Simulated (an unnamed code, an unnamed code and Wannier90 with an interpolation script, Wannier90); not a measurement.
**CdTe (F-43m): quasiparticle bands by Wannier interpolation**

Aim: the G0W0 bands of CdTe (F-43m) along the symmetry lines, with the gap off the mesh.

Main program and level: unnamed code; LDA, Wannier functions and G0W0, plane waves, PAW.

Most raw output is cut from this account.

The database entry behind the starting cell differs from later determinations by our own check (an axis about 1.1 % short against later determinations), so it need not match the best structure at ambient conditions.

### 1. Starting point

The structure is cubic, space group F-43m (No. 216). The conventional cell has a = 6.410 Å, b = 6.410 Å, c = 6.410 Å, α = 90.00°, β = 90.00°, γ = 90.00°. Nearest to Cd lie 4 Te at 2.78 Å. Te has 4 Cd at 2.78 Å nearest. Farther neighbours and most contacts between anions are not listed.

Structure file:

```cif
data_structure
_symmetry_space_group_name_H-M 'F-43m'
_symmetry_Int_Tables_number 216
_cell_length_a 6.4100
_cell_length_b 6.4100
_cell_length_c 6.4100
_cell_angle_alpha 90.000
_cell_angle_beta 90.000
_cell_angle_gamma 90.000
_cell_volume 263.37
loop_
_atom_site_label
_atom_site_type_symbol
_atom_site_symmetry_multiplicity
_atom_site_Wyckoff_symbol
_atom_site_fract_x
_atom_site_fract_y
_atom_site_fract_z
_atom_site_occupancy
Cd1 Cd 4 a 0.00000 0.00000 0.00000 1
Te1 Te 4 c 0.25000 0.25000 0.25000 1
```

The cell and positions come from the Crystallography Open Database and are kept as given unless a step says otherwise. Spin-orbit coupling is left out unless a step names it. The default PAW set here is soft_2. Its files were made with PBE.

### 2. LDA bands

The cheap functional maps the bands first; the places of the edges decide which points the dearer methods must see.

This step: DFT, LDA, plane waves, PAW.

input.yaml

```yaml
crystal:
  lattice:
    - [0.0, 3.205, 3.205]
    - [3.205, 0.0, 3.205]
    - [3.205, 3.205, 0.0]
  atoms:
    - { symbol: Cd, position: [0.0, 0.0, 0.0] }
    - { symbol: Te, position: [0.75, 0.75, 0.75] }
kpoints:
  mp_grid: { grid: [6, 6, 6] }
  band_path:
    path:
      - [[0.0, 0.0, 0.0], [-0.5, -0.5, 0.0], [-0.375, -0.375, 0.25]]
      - [[-0.375, 0.0, 0.375], [0.0, 0.0, 0.0], [0.0, 0.0, 0.5], [-0.5, -0.25, 0.25], [-0.5, -0.5, 0.0]]
    npoints: 10
hamiltonian:
  xc: lda
scf:
  occupations: { method: fermi_dirac, width: 0.02 }
  n_extra_bands: 35
output:
  eigenvalues: true
  fatbands: true
  write_density: true
  write_potential: true
  elf: true
  volumetric_format: npy
```

Command:

```console
> dft run input.yaml --threads 12 --pin off --max-ram 22118MiB --backend cpu --events-out ev --progress --plain --runs-dir out
```

The job ended after 2.8 s (12 threads of Arm Neoverse V2, shared host; peak memory 0.58 GiB; 27 s of CPU time).

Numbers from this step:

```
filled bands         : 18
gap                  : 0.6087 eV
valence top at       : Γ
conduction bottom at : Γ
least direct gap     : 0.6087 eV
```

The gap is direct, at Γ.

Electrostatic potential energy in the ac plane of a cell with a along [110], b along [-110] and c along [001] of the cube at fractional y = 0.000, with atoms of Cd and Te within 0.2 Å of it. With pseudopotentials it is smooth inside the atoms' cores, unlike the true potential.

Ten even steps from '0' (-19 eV) to '9' (29 eV), each cell a mean:
```
0025666654100003566665300
0135666665310024566665420
3456666666543345666666543
5566666666655566666666665
6666666666666666666666666
6666666666666666666666666
6666666666666666666666666
6666666666666666666666666
6666655566666666665566666
6665543456666666543345666
6665222235666665422224566
6653279724566665249842566
6653399933566654179962456
5553279723555554249942555
1344223224421234322224432
0024543454200014543345410
0014555554100003555555300
```
Columns run along a (9.1 Å; values clipped at the 3rd and 97th percentile), rows up along c (6.4 Å), edges of the conventional cell, whose origin can differ from the input's. Atoms in or near the plane, at fractional coordinates: Cd at (0.50, 0.00), Cd at (0.00, 0.00), Te at (0.75, 0.25), Te at (0.25, 0.25).

ELF in the ac plane of a cell with a along [110], b along [-110] and c along [001] of the cube at fractional y = 0.000, with atoms of Cd and Te within 0.2 Å of it. It is the smooth field of the valence electrons, not physical close to the nuclei.

Values, 9 rows by 16 columns, each cell a mean:
```
0.57 0.33 0.18 0.17 0.18 0.17 0.26 0.51 0.57 0.33 0.18 0.17 0.18 0.17 0.26 0.51
0.21 0.17 0.10 0.03 0.02 0.07 0.16 0.20 0.21 0.17 0.10 0.03 0.02 0.07 0.16 0.20
0.10 0.07 0.03 0.01 0.01 0.02 0.05 0.09 0.10 0.07 0.03 0.01 0.01 0.02 0.05 0.09
0.02 0.02 0.03 0.08 0.09 0.05 0.02 0.02 0.02 0.02 0.03 0.08 0.09 0.05 0.02 0.02
0.01 0.09 0.31 0.49 0.51 0.38 0.14 0.02 0.01 0.09 0.31 0.49 0.51 0.38 0.14 0.02
0.06 0.36 0.57 0.46 0.43 0.56 0.47 0.12 0.06 0.36 0.57 0.46 0.43 0.56 0.47 0.12
0.16 0.50 0.52 0.13 0.07 0.42 0.58 0.23 0.16 0.50 0.52 0.13 0.07 0.42 0.58 0.23
0.26 0.32 0.57 0.37 0.31 0.54 0.41 0.25 0.26 0.32 0.57 0.37 0.31 0.54 0.41 0.25
0.67 0.34 0.34 0.57 0.58 0.43 0.27 0.58 0.67 0.34 0.34 0.57 0.58 0.43 0.27 0.58
```
Columns run along a (9.1 Å), rows up along c (6.4 Å), edges of the conventional cell, whose origin can differ from the input's. Atoms in or near the plane, at fractional coordinates: Cd at (0.50, 0.00), Cd at (0.00, 0.00), Te at (0.75, 0.25), Te at (0.25, 0.25).

### 3. Overlaps and projections on 12×12×12

This step: overlaps and projections of LDA states for Wannier90, plane waves, PAW.

input.yaml, the sections that differ from step 2:

```yaml
kpoints:
  mp_grid: { grid: [6, 6, 6] }
scf:
  occupations: { method: fixed }
  n_extra_bands: 35
output:
  wannier:
    kmesh: [12, 12, 12]
    projections: [{ species: Cd, l: s, shell: 5 }, { species: Te, l: p, shell: 5 }]
    minimise: false
    seedname: w
    disentanglement: { window: [2.78, 13.26], frozen_window: [2.78, 8.73] }
# crystal, hamiltonian: as in step 2
```

Wall time 8.3 s (12 threads); peak memory 2.5 GiB.

### 4. Wannier functions by Wannier90 (Cd:5s Te:5p) on 12×12×12

Localised functions give a small Hamiltonian that interpolates between mesh points at no cost.

This step: maximally localised Wannier functions from the overlaps of LDA states (plane waves, PAW).

w.win

```
num_iter = 1200
conv_tol = 1.0e-8
conv_window = 5
dis_num_iter = 4000
dis_conv_tol = 1.0e-8
dis_mix_ratio = 0.7
write_hr = true
use_ws_distance = false
num_print_cycles = 50
! dft wannier90 interface
! projections by site (counted from 0) and shell: 0 5S, 1 5P
! states of the run's bands (counted from 1): 1-22
num_bands = 22
num_wann  = 4
dis_win_min = 2.78
dis_win_max = 13.26
dis_froz_min = 2.78
dis_froz_max = 8.73
guiding_centres = true

begin unit_cell_cart
Ang
                      0.0                    3.205                    3.205
                    3.205                      0.0                    3.205
                    3.205                    3.205                      0.0
end unit_cell_cart

begin atoms_frac
Cd                       0.0                      0.0                      0.0
Te                      0.75                     0.75                     0.75
end atoms_frac

mp_grid = 12 12 12

[... the mesh's points ...]
```

Command:

```console
> OMP_NUM_THREADS=1 mpirun -n 8 wannier90.x w > wannier90.x.log
```

Numbers from this step:

| Item | Value |
| --- | --- |
| gauge-invariant spread | 16.33 Å² |
| diagonal spread | 0.2588 Å² |
| off-diagonal spread | 0.5944 Å² |
| total spread | 17.18 Å² |
| disentanglement steps | 153 |
| r.m.s. interpolation error | 2.27e-4 eV |
| r.m.s. error near the gap | 2.71e-4 eV |

Near the gap the model misses directly solved bands by 0.3 meV r.m.s. and by 1 meV at most in the window tested. This tests the starting bands, not the corrections carried with them.

Wannier functions, by row:

| function | x (Å) | y (Å) | z (Å) | spread (Å²) | nearest atom | distance (Å) |
| --- | --- | --- | --- | --- | --- | --- |
| 1 | 0 | 0 | 0 | 5.445 | Cd1 | 0 |
| 2 | 4.808 | 4.808 | 4.808 | 3.912 | Te2 | 0 |
| 3 | 4.808 | 4.808 | 4.808 | 3.912 | Te2 | 0 |
| 4 | 4.808 | 4.808 | 4.808 | 3.912 | Te2 | 0 |

Frozen up to 1.11 eV; above it the model need not follow the bands. Electronic bands along the path, in eV, zero at the valence-band top:

| point | band 16 | band 17 | band 18 | band 19 |
| --- | --- | --- | --- | --- |
| Γ | 0.00 | 0.00 | 0.00 | 0.61 |
| halfway | -2.81 | -1.17 | -1.17 | 2.93 |
| X | -4.54 | -2.00 | -2.00 | 2.55 |
| halfway | -4.51 | -2.31 | -1.91 | 2.87 |
| U | -4.44 | -2.74 | -1.66 | 3.31 |
| jump to K | -4.44 | -2.74 | -1.66 | 3.31 |
| halfway | -3.18 | -1.61 | -0.48 | 2.85 |
| Γ | 0.00 | 0.00 | 0.00 | 0.61 |
| halfway | -2.88 | -0.46 | -0.46 | 1.96 |
| L | -4.69 | -0.83 | -0.83 | 1.67 |
| halfway | -4.48 | -2.22 | -1.36 | 3.15 |
| W | -4.42 | -2.48 | -2.37 | 4.27 |
| halfway | -4.48 | -2.25 | -2.20 | 3.23 |
| X | -4.54 | -2.00 | -2.00 | 2.55 |

The same for Kohn-Sham, solved directly:

| point | band 16 | band 17 | band 18 | band 19 |
| --- | --- | --- | --- | --- |
| Γ | 0.00 | 0.00 | 0.00 | 0.61 |
| X | -4.54 | -2.00 | -2.00 | 2.38 |
| U | -4.44 | -2.74 | -1.66 | 2.74 |
| K | -4.44 | -2.74 | -1.66 | 2.74 |
| Γ | 0.00 | 0.00 | 0.00 | 0.61 |
| L | -4.69 | -0.83 | -0.83 | 1.67 |
| W | -4.42 | -2.48 | -2.37 | 4.27 |
| X | -4.54 | -2.00 | -2.00 | 2.38 |

### 5. G0W0 at every point of the mesh: 6×6×6 mesh, 302 empty bands, screening to 160 eV

Now the one-shot GW correction: screening in the RPA, then the self-energy of the levels asked for.

This step: G0W0 on LDA, plane waves, PAW.

input.yaml, the sections that differ from step 3:

```yaml
scf:
  occupations: { method: fixed }
gw:
  n_empty_bands: 302
  ecut_chi: 160.0
  qp_bands: [v3, c1]
  screening: { model: contour_deformation }
# crystal, kpoints, hamiltonian: as in step 3
# output: removed
```

Command:

```console
> dft run input.yaml --threads 12 --pin off --max-ram 22118MiB --backend cpu --events-out ev --progress --plain --runs-dir out
```

Wall time 7.4 min (12 threads); peak memory 3.3 GiB.

This step gave:

- bands summed: 320
- RPA ε∞ on this mesh (eigenvalues): 19.12, 19.12, 19.12
- plane waves in the screening matrix: 307
- q-points in the mesh: 216
- G0W0 gap on the mesh: 1.386 eV
- k of the valence top: 0, 0, 0
- k of the conduction bottom: 0, 0, 0
- starting gap on the mesh: 0.6087 eV
- Z at the valence top: 0.7391
- Z at the conduction bottom: 0.7624
- least direct G0W0 gap on the computed points: 1.386 eV

The gap on the mesh goes from 0.61 eV to 1.39 eV, a correction of +0.78 eV. Between the two edge states, bare exchange in place of the xc potential would open the gap by 5.69 eV, and correlation takes back 4.91 eV.

### 6. Interpolating the corrections

A script adds the corrections, carried to the Wannier functions and back, to the LDA levels, along the path and on a 13×13×13 mesh.

| Quantity | Value |
| --- | --- |
| G0W0 gap over the zone | 1.386 eV |
| valence top at | Γ |
| conduction bottom at | Γ |
| starting gap over the zone | 0.609 eV |
| least direct G0W0 gap | 1.386 eV |
| G0W0 gap on the mesh | 1.386 eV |
| valence width, start | 4.687 eV |
| valence width, G0W0 | 4.712 eV |
| gap by a rigid shift | 1.387 eV |

Levels solved directly plus the interpolated quasiparticle correction. Limits: finite bands, cutoff and mesh; no spin-orbit coupling. Quasiparticle bands along the path, in eV, zero at the valence-band top of each set:

| point | band 16 | band 17 | band 18 | band 19 |
| --- | --- | --- | --- | --- |
| Γ | 0.00 | 0.00 | 0.00 | 1.39 |
| halfway | -2.78 | -1.23 | -1.23 | 3.57 |
| X | -4.56 | -2.09 | -2.09 | 3.10 |
| halfway | -4.53 | -2.40 | -1.99 | 3.24 |
| U | -4.46 | -2.84 | -1.73 | 3.45 |
| jump to K | -4.46 | -2.84 | -1.73 | 3.45 |
| halfway | -3.19 | -1.67 | -0.52 | 3.47 |
| Γ | 0.00 | 0.00 | 0.00 | 1.39 |
| halfway | -2.87 | -0.49 | -0.49 | 2.58 |
| L | -4.71 | -0.88 | -0.88 | 2.40 |
| halfway | -4.50 | -2.28 | -1.43 | 3.88 |
| W | -4.43 | -2.58 | -2.46 | 4.96 |
| halfway | -4.50 | -2.34 | -2.28 | 3.83 |
| X | -4.56 | -2.09 | -2.09 | 3.10 |

The same for LDA:

(Unchanged from step 4.)

Minima of the lowest conduction band, from levels solved directly at the displaced points, plus the interpolated correction; masses are left empty at degenerate points, on flat bands and where the interpolated correction rules the curvature; G0W0 masses are rough. Conduction valleys, by row:

| point | k (reciprocal lattice) | valleys in the zone | G0W0 level above the valence top (eV) | LDA level above the valence top (eV) | G0W0 principal masses (m_e) | LDA principal masses (m_e) |
| --- | --- | --- | --- | --- | --- | --- |
| Γ | 0.000 0.000 0.000 | 1 | 1.386 | 0.609 | 0.084 0.084 0.084 | 0.053 0.053 0.053 |
| L | 0.000 0.000 -0.500 | 4 | 2.4 | 1.673 | 0.158 0.158 2.232 | 0.150 0.150 2.332 |

Second differences of levels solved directly at the displaced points, plus the interpolated correction, at the quasiparticle band edges; no spin-orbit coupling; left empty where the band is flat or the interpolated correction rules the curvature. Effective masses, by row:

| carrier | point | Cartesian direction | band | LDA mass (m_e) | G0W0 mass (m_e) |
| --- | --- | --- | --- | --- | --- |
| hole | Γ | 100 | 18 | 0.479 | 0.467 |
| hole | Γ | 100 | 17 | 0.479 | 0.467 |
| hole | Γ | 010 | 18 | 0.479 | 0.467 |
| hole | Γ | 010 | 17 | 0.479 | 0.467 |
| hole | Γ | 001 | 18 | 0.479 | 0.467 |
| hole | Γ | 001 | 17 | 0.479 | 0.467 |
| hole | Γ | 110 | 18 | 2.493 | 2.613 |
| hole | Γ | 110 | 17 | 0.479 | 0.467 |
| hole | Γ | 111 | 18 | 1.039 | 1.032 |
| hole | Γ | 111 | 17 | 1.039 | 1.032 |

Corrections by starting level (eV, on the run's own energy scale, so only their differences matter):

| start | correction |
| --- | --- |
| -4.69 | −0.40 |
| -4.41 | −0.39 |
| -3.99 | −0.39 |
| -2.80 | −0.47 |
| -2.29 | −0.46 |
| -1.92 | −0.44 |
| -1.75 | −0.46 |
| -1.42 | −0.45 |
| -1.09 | −0.43 |
| -0.66 | −0.42 |
| -0.38 | −0.40 |
| 0.00 | −0.38 |
| 0.00 | −0.38 |
| 0.61 | +0.40 |
| 1.75 | +0.34 |
| 2.60 | +0.40 |
| 2.79 | +0.36 |
| 3.66 | +0.39 |

### 7. LDA+SOC bands, for comparison

Spin-orbit coupling can split or shift the edges; a non-collinear run measures by how much.

This step: DFT, LDA with spin-orbit coupling, plane waves, PAW.

input.yaml, the sections that differ from step 5:

```yaml
kpoints:
  mp_grid: { grid: [6, 6, 6] }
  band_path:
    path:
      - [[0.0, 0.0, 0.0], [-0.5, -0.5, 0.0], [-0.375, -0.375, 0.25]]
      - [[-0.375, 0.0, 0.375], [0.0, 0.0, 0.0], [0.0, 0.0, 0.5], [-0.5, -0.25, 0.25], [-0.5, -0.5, 0.0]]
    npoints: 10
scf:
  occupations: { method: fermi_dirac, width: 0.02 }
  n_extra_bands: 8
magnetization:
  noncollinear: true
  spin_orbit: true
output:
  eigenvalues: true
# crystal, hamiltonian: as in step 5
# gw: removed
```

It took 5.3 s on 12 threads; peak memory 0.84 GiB; 36 s of CPU time.

This step gave:

```
filled bands         : 36
gap                  : 0.3293 eV
valence top at       : Γ
conduction bottom at : Γ
least direct gap     : 0.3293 eV
```

The gap stands −0.28 eV against LDA.

The electronic bands at the labelled points (eV, zero at the top of the highest nominally filled band):

| point | band 33 | band 34 | band 35 | band 36 | band 37 | band 38 | band 39 | band 40 |
| --- | --- | --- | --- | --- | --- | --- | --- | --- |
| Γ | 0.00 | 0.00 | 0.00 | 0.00 | 0.33 | 0.33 | 3.97 | 3.97 |
| halfway | -1.66 | -1.66 | -1.27 | -1.27 | 2.57 | 2.57 | 2.87 | 2.87 |
| X | -2.47 | -2.47 | -2.12 | -2.12 | 2.09 | 2.09 | 2.26 | 2.26 |
| halfway | -2.77 | -2.57 | -2.18 | -2.12 | 2.24 | 2.24 | 2.78 | 2.88 |
| U | -3.22 | -2.92 | -1.95 | -1.92 | 2.44 | 2.47 | 4.05 | 4.26 |
| jump to K | -3.22 | -2.92 | -1.95 | -1.92 | 2.44 | 2.47 | 4.05 | 4.26 |
| halfway | -2.06 | -1.84 | -0.75 | -0.74 | 2.39 | 2.56 | 4.40 | 4.55 |
| Γ | 0.00 | 0.00 | 0.00 | 0.00 | 0.33 | 0.33 | 3.97 | 3.97 |
| halfway | -1.04 | -1.04 | -0.49 | -0.47 | 1.58 | 1.58 | 4.67 | 4.67 |
| L | -1.41 | -1.41 | -0.86 | -0.86 | 1.39 | 1.39 | 4.75 | 4.75 |
| halfway | -2.67 | -2.43 | -1.68 | -1.58 | 2.79 | 2.96 | 4.15 | 4.17 |
| W | -3.09 | -2.62 | -2.61 | -2.60 | 3.72 | 4.16 | 4.26 | 4.33 |
| halfway | -2.82 | -2.55 | -2.39 | -2.34 | 2.77 | 2.86 | 2.89 | 3.04 |
| X | -2.47 | -2.47 | -2.12 | -2.12 | 2.09 | 2.09 | 2.26 | 2.26 |

### 8. Summary of results

```yaml
lda_gap: 0.61 eV
g0w0_gap_over_the_zone: 1.39 eV, direct
least_direct_g0w0_gap_in_the_model: 1.39 eV
with_the_spin_orbit_change: 1.11 eV
gw_settings: 6×6×6 mesh, 302 empty bands, screening to 160 eV
known_limits: not at the basis limit; no spin-orbit coupling; coarse k mesh
```

**Reading.** The Wannier model follows the LDA bands to under 1 meV r.m.s. near the gap. The G0W0 gap over the zone is 1.39 eV, direct, from Γ to Γ; on the mesh alone it is 1.39 eV, nearly the same. The valence width in the model goes from 4.69 eV to 4.71 eV. LDA+SOC gives a gap of 0.33 eV on the same path, a spin-orbit change of −0.28 eV that would bring the G0W0 gap to 1.11 eV. Bands and cutoff are finite, so the gap is not at the basis limit. The miss can reach some tenths of an eV and take either sign; the mesh is an error of its own. Beside the filled d shell of Cd, one-shot G0W0 from a semilocal start often leaves the gap short. Above the frozen window of the model the interpolated levels need not meet the computed ones, even at points of the mesh. The 6×6×6 mesh is coarse for this cell (its supercell is 27 Å along the shortest edge). The RPA ε∞ on it, from the LDA start, is 19.12; such meshes misread the long-range screening, most where the gap is narrow.

[Paths, hosts, dates, memory and timing lines, banners, echoed tables and standing remarks are left out of the program output.]

[Logs are printed without paths, hosts, clocks, repeated set-up lines and the standing remarks that a program may print on its own settings, such as how far it seeks lower states.]

[Runs of the session that timed out or met a known fault of the program may be left out.]

[Hosts, paths, dates, database ids (printed as entryN), source tags and the programs' standing remarks are cut or masked in the printed files.]
